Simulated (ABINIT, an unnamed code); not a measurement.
# How the form of the self-energy moves the gap of SrCl2 (Fm-3m), part 2 of 2

How much does the gap of SrCl2 (Fm-3m) depend on the approximation to the self-energy?

ABINIT 10.8.3.22 (patched build); PBE and many-body steps on it, plane waves. Known limits of the many-body steps: not at the basis limit; no spin-orbit coupling; coarse k mesh.

So far. Step 5 (G0W0, Hybertsen-Louie plasmon pole): Against G0W0 in ABINIT (2×2×2 mesh, 68 bands, screening to 114.3 eV, Godby-Needs plasmon pole), the gap moves by +0.102 eV. Step 6 (G0W0, Engel-Farid plasmon pole): Against G0W0 in ABINIT (2×2×2 mesh, 68 bands, screening to 114.3 eV, Godby-Needs plasmon pole), the gap moves by +0.057 eV.

### Step 7. One-shot COHSEX

This step: one-shot COHSEX on PBE, plane waves, norm-conserving pseudopotentials.

run.abi

```
acell 3*1.0 Angstrom
rprim 
  -0.000000000000 3.488350000000 3.488350000000
  3.488350000000 -0.000000000000 3.488350000000
  3.488350000000 3.488350000000 -0.000000000000
ntypat 2
znucl 38 17
natom 3
typat 1 2 2
xred 
  0.000000000000 0.000000000000 0.000000000000
  0.250000000000 0.250000000000 0.250000000000
  0.750000000000 0.750000000000 0.750000000000
pp_dirpath "pseudos"
pseudos "Sr.upf, Cl.upf"
ecut 28
ngkpt 2 2 2
nshiftk 1
shiftk 0 0 0
kptopt 1
chksymbreak 0
istwfk *1
occopt 1
irdwfk 1
optdriver 4
nband 68
gwcalctyp 7
ecutsigx 28
symsigma 1
nkptgw 2
kptgw 
  0.5000000000 0.5000000000 0.0000000000
  0.0000000000 0.0000000000 0.0000000000
bdgw 
  10 14
  10 15
ecuteps 4.2
irdscr 1
indata_prefix "in"
outdata_prefix "out"
tmpdata_prefix "tmp"
```

On the command line:

```sh
$ abinit run.abi > log
```

Numbers of over 12 decimals in the logs are rounded to 6 here.

What it wrote:

```text
.Version 10.8.3.22 of ABINIT. v10.8.2 released Aug 2026.

 Symmetries : space group Fm -3 m (#225); Bravais cF (face-center cubic)
[... echo of the input left out ...]
== DATASET  1 ==================================================================
-   mpi_nproc: 1, omp_nthreads: -1 (-1 if OMP is not activated)

--- !DatasetInfo
iteration_state: {dtset: 1, }
dimensions: {natom: 3, nkpt: 3, mband: 68, nsppol: 1, nspinor: 1, nspden: 1, mpw: 4088, }
cutoff_energies: {ecut:  28.0, pawecutdg:  -1.0, }
[...]
Band     E0 <VxcDFT>   SigX SigC(E0)      Z dSigC/dE  Sig(E)    E-E0       E
[...]
14   7.776  -9.730  -4.691  -4.347   1.000   0.000  -9.038   0.692   8.467
       15   7.776  -9.730  -4.691  -4.347   1.000   0.000  -9.038   0.692   8.467

== END DATASET(S) ==============================================================
================================================================================

 -outvars: echo values of variables after computation  --------
           etotal      0.0000000000E+00
            nband          68
             nkpt           3
          spgroup         225
 [... the other variables as echoed above ...]

 Calculation completed.
```

Numbers from this step:

| Quantity | Value |
| --- | --- |
| quasiparticle gap on the points computed | 8.562 eV |
| starting gap on the mesh | 5.343 eV |
| k of the valence top | 0.5, 0.5, 0 |
| k of the conduction bottom | 0, 0, 0 |
| least direct quasiparticle gap on the computed points | 8.947 eV |

Against G0W0 in ABINIT (2×2×2 mesh, 68 bands, screening to 114.3 eV, Godby-Needs plasmon pole), the gap moves by +1.301 eV.

### Step 8. One-shot Hartree-Fock

This step: one-shot Hartree-Fock on PBE, plane waves, norm-conserving pseudopotentials.

run.abi, as its differences from that of step 7:

```diff
@@ -25,4 +25,4 @@
 optdriver 4
-nband 68
-gwcalctyp 7
+nband 16
+gwcalctyp 5
 ecutsigx 28
@@ -36,4 +36,4 @@
   10 15
-ecuteps 4.2
-irdscr 1
+ixc_sigma 40
+fftgw 31
 indata_prefix "in"
```

On the command line:

```sh
$ abinit run.abi > log
```

What it wrote:

```text
.Version 10.8.3.22 of ABINIT. v10.8.2 released Aug 2026.

 Symmetries : space group Fm -3 m (#225); Bravais cF (face-center cubic)
[... echo of the input left out ...]
== DATASET  1 ==================================================================
-   mpi_nproc: 1, omp_nthreads: -1 (-1 if OMP is not activated)

--- !DatasetInfo
iteration_state: {dtset: 1, }
dimensions: {natom: 3, nkpt: 3, mband: 16, nsppol: 1, nspinor: 1, nspden: 1, mpw: 4088, }
cutoff_energies: {ecut:  28.0, pawecutdg:  -1.0, }
[...]
Band     E0 <VxcDFT>   SigX SigC(E0)      Z dSigC/dE  Sig(E)    E-E0       E
[...]
14   7.776  -9.730  -4.691   0.000   1.000   0.000  -4.691   5.039  12.815
       15   7.776  -9.730  -4.691   0.000   1.000   0.000  -4.691   5.039  12.815

== END DATASET(S) ==============================================================
================================================================================

 -outvars: echo values of variables after computation  --------
           etotal      0.0000000000E+00
            nband          16
             nkpt           3
          spgroup         225
 [... the other variables as echoed above ...]

 Calculation completed.
```

Numbers from this step:

- quasiparticle gap on the points computed: 13.16 eV
- starting gap on the mesh: 5.343 eV
- k of the valence top: 0.5, 0.5, 0
- k of the conduction bottom: 0, 0, 0
- least direct quasiparticle gap on the computed points: 13.61 eV

Against G0W0 in ABINIT (2×2×2 mesh, 68 bands, screening to 114.3 eV, Godby-Needs plasmon pole), the gap moves by +5.900 eV.

### Step 9. Screening, 2×2×2 mesh, 68 bands, screening to 114.3 eV

This step: RPA screening on PBE, plane waves, norm-conserving pseudopotentials.

run.abi, as its differences from that of step 8:

```diff
@@ -24,16 +24,14 @@
 irdwfk 1
-optdriver 4
-nband 16
-gwcalctyp 5
-ecutsigx 28
-symsigma 1
-nkptgw 2
-kptgw 
-  0.5000000000 0.5000000000 0.0000000000
-  0.0000000000 0.0000000000 0.0000000000
-bdgw 
-  10 14
-  10 15
-ixc_sigma 40
-fftgw 31
+optdriver 3
+nband 68
+ecuteps 4.2
+inclvkb 2
+awtr 1
+symchi 1
+gwcalctyp 2
+nfreqre 16
+freqremax 40 eV
+nfreqim 8
+spmeth 1
+nomegasf 120
 indata_prefix "in"
```

On the command line:

```sh
$ abinit run.abi > log
```

What it wrote:

```text
.Version 10.8.3.22 of ABINIT. v10.8.2 released Aug 2026.

 Symmetries : space group Fm -3 m (#225); Bravais cF (face-center cubic)
[... echo of the input left out ...]
== DATASET  1 ==================================================================
-   mpi_nproc: 1, omp_nthreads: -1 (-1 if OMP is not activated)

--- !DatasetInfo
iteration_state: {dtset: 1, }
dimensions: {natom: 3, nkpt: 3, mband: 68, nsppol: 1, nspinor: 1, nspden: 1, mpw: 4088, }
cutoff_energies: {ecut:  28.0, pawecutdg:  -1.0, }
electrons: {nelect:   2.40000000E+01, charge:   0.00000000E+00, occopt:   1.00000000E+00, tsmear:   1.00000000E-02, }

 SCREENING: Calculation of the susceptibility and dielectric matrices

 Based on a program developped by R.W. Godby, V. Olevano, G. Onida, and L. Reining.
 Incorporated in ABINIT by V. Olevano, G.-M. Rignanese, and M. Torrent.
.Using double precision arithmetic ; gwpc =  8

[... cell and pseudopotentials left out ...]
--------------------------------------------------------------------------------

 ==== K-mesh for the wavefunctions ====
 Number of points in the irreducible wedge :     3
[... list of points left out ...]
 Together with 48 symmetry operations and time-reversal symmetry
 yields     8 points in the full Brillouin Zone.

 ==== Q-mesh for the screening function ====
 Number of points in the irreducible wedge :     3
[... list of points left out ...]
 Together with 48 symmetry operations and time-reversal symmetry
 yields     8 points in the full Brillouin Zone.

 setmesh: FFT mesh size selected  =    32x   32x   32
          total number of points  =        32768

 vcoul_init : cutoff-mode = AUXILIARY_FUNCTION
 q-points for optical limit:   1
     1)      0.000010    0.000020    0.000030

- screening: taking advantage of time-reversal symmetry
- Maximum band index for partially occupied states nbvw = 12
- Remaining bands to be divided among processors   nbcw = 56
- Number of bands treated by each node ~56

 Number of electrons calculated from density =   24.0000; Expected =   24.0000
 average of density, n =  0.041891
 r_s =    1.7862
 omega_plasma =   19.7432 [eV]

 calculating chi0 at frequencies [eV] :
  1    0.000000E+00    0.000000E+00
  2    2.666667E+00    0.000000E+00
  3    5.333333E+00    0.000000E+00
[...]
23    0.000000E+00    5.028253E+01
 24    0.000000E+00    7.079835E+01

--------------------------------------------------------------------------------
  q-point number  1        q = ( 0.000000, 0.000000, 0.000000) [r.l.u.]
--------------------------------------------------------------------------------
[... chi0 elements left out ...]
  [... further frequencies ...]

 No. of calculated frequencies >  15, stop printing
 For q-point:  0.000010 0.000020 0.000030
  dielectric constant =   2.8665
  dielectric constant without local fields =   3.3743

  Average fulfillment of the sum rule on Im[epsilon] for q-point    1 :     60.57  [%]
[... wings left out ...]
  q-point number  2        q = ( 0.500000, 0.000000, 0.000000) [r.l.u.]
--------------------------------------------------------------------------------
[... chi0 elements left out ...]
  [... further frequencies ...]

 No. of calculated frequencies >  15, stop printing
  Average fulfillment of the sum rule on Im[epsilon] for q-point    2 :     69.27  [%]

 [... 1 further q-points ...]
```

This step gave:

```
ε∞ with local fields, on this mesh, along the program's q direction : 2.866
the same without local fields                                       : 3.374
plasma frequency                                                    : 19.74 eV
plane waves in the screening matrix                                 : 259
```

### Step 10. G0W0, contour deformation

This step: G0W0 on PBE, plane waves, norm-conserving pseudopotentials.

run.abi, as its differences from that of step 9:

```diff
@@ -24,14 +24,16 @@
 irdwfk 1
-optdriver 3
+optdriver 4
 nband 68
+gwcalctyp 2
+ecutsigx 28
+symsigma 1
+nkptgw 2
+kptgw 
+  0.5000000000 0.5000000000 0.0000000000
+  0.0000000000 0.0000000000 0.0000000000
+bdgw 
+  10 14
+  10 15
 ecuteps 4.2
-inclvkb 2
-awtr 1
-symchi 1
-gwcalctyp 2
-nfreqre 16
-freqremax 40 eV
-nfreqim 8
-spmeth 1
-nomegasf 120
+irdscr 1
 indata_prefix "in"
```

On the command line:

```sh
$ abinit run.abi > log
```

What it wrote:

```text
.Version 10.8.3.22 of ABINIT. v10.8.2 released Aug 2026.

 Symmetries : space group Fm -3 m (#225); Bravais cF (face-center cubic)
[... echo of the input left out ...]
== DATASET  1 ==================================================================
-   mpi_nproc: 1, omp_nthreads: -1 (-1 if OMP is not activated)

--- !DatasetInfo
iteration_state: {dtset: 1, }
dimensions: {natom: 3, nkpt: 3, mband: 68, nsppol: 1, nspinor: 1, nspden: 1, mpw: 4088, }
cutoff_energies: {ecut:  28.0, pawecutdg:  -1.0, }
[...]
Band     E0 <VxcDFT>   SigX SigC(E0)      Z dSigC/dE  Sig(E)    E-E0       E
[...]
15   7.776  -9.730  -4.691  -2.939   0.854  -0.172  -7.938   1.792   9.568
       15   0.000   0.000   0.000  -0.000   0.000   0.000  -0.000  -0.000  -0.000

== END DATASET(S) ==============================================================
================================================================================

 -outvars: echo values of variables after computation  --------
           etotal      0.0000000000E+00
            nband          68
             nkpt           3
          spgroup         225
 [... the other variables as echoed above ...]

 Calculation completed.
```

This step gave:

```
G0W0 gap on the points computed              : 7.252 eV
starting gap on the mesh                     : 5.343 eV
k of the valence top                         : 0.5, 0.5, 0
k of the conduction bottom                   : 0, 0, 0
least direct G0W0 gap on the computed points : 7.65 eV
```

Against G0W0 in ABINIT (2×2×2 mesh, 68 bands, screening to 114.3 eV, Godby-Needs plasmon pole), the gap moves by −0.009 eV.

### Step 11. The runs together

```csv
run,mesh,bands,screening cutoff (eV),DFT gap (eV),gap on the mesh (eV),direct (eV),ε∞ used
"G0W0, Godby-Needs plasmon pole",2×2×2,68,114.3,5.343,7.261,7.663,2.86
"G0W0, Hybertsen-Louie plasmon pole",2×2×2,68,114.3,5.343,7.363,7.773,2.86
"G0W0, Engel-Farid plasmon pole",2×2×2,68,114.3,5.343,7.318,7.724,2.86
one-shot COHSEX,2×2×2,68,114.3,5.343,8.562,8.947,2.86
one-shot Hartree-Fock,2×2×2,-,-,5.343,13.161,13.613,-
"G0W0, contour deformation",2×2×2,68,114.3,5.343,7.252,7.650,2.87
```

### Step 12. Outcome

```
G0W0, Godby-Needs plasmon pole     : 7.261 eV
G0W0, Hybertsen-Louie plasmon pole : 7.363 eV
G0W0, Engel-Farid plasmon pole     : 7.318 eV
one-shot COHSEX                    : 8.562 eV
one-shot Hartree-Fock              : 13.161 eV
G0W0, contour deformation          : 7.252 eV
known limits                       : not at the basis limit; no spin-orbit coupling; coarse k mesh
```

What this shows: G0W0, Hybertsen-Louie plasmon pole: +0.102 eV against G0W0, Godby-Needs plasmon pole. G0W0, Engel-Farid plasmon pole: +0.057 eV against G0W0, Godby-Needs plasmon pole. One-shot COHSEX: +1.301 eV against G0W0, Godby-Needs plasmon pole. One-shot Hartree-Fock: +5.900 eV against G0W0, Godby-Needs plasmon pole. G0W0, contour deformation: −0.009 eV against G0W0, Godby-Needs plasmon pole. Bare exchange alone opens the gap to 13.16 eV; against G0W0, correlation takes back 5.90 eV. Static COHSEX lies above G0W0: it lacks the factor Z and overstates the Coulomb hole of the filled states. Bands and cutoff are finite, so the gap is not at the basis limit. The miss can reach some tenths of an eV and take either sign; the mesh is an error of its own. In the G0W0 runs levels were corrected at 2 k points alone, so a gap called «on the mesh» is the least over those, and an edge elsewhere would be missed. The 2×2×2 mesh is coarse for this cell, which bears on the long-range parts of exchange and screening. The many-body steps are scalar-relativistic: spin-orbit coupling is not in them.

[Paths, hosts, dates, memory and timing lines, banners, echoed tables and standing remarks are left out of the program output.]

[Logs are printed without paths, hosts, clocks, repeated set-up lines and the standing remarks that a program may print on its own settings, such as how far it seeks lower states.]

[Runs of the session that timed out or met a known fault of the program may be left out.]

[Hosts, paths, dates, database ids (printed as entryN), source tags and the programs' standing remarks are cut or masked in the printed files.]

[G0W0 gaps are taken among the corrected bands and points alone; a level outside them can change the order at an edge.]

[Where the unnamed code stands beside ABINIT at settings called matched, ABINIT's density can come from a denser mesh and the files from another edition; pairs whose starting gaps differed by over 0.03 eV were left out, so agreement reads better than it is.]
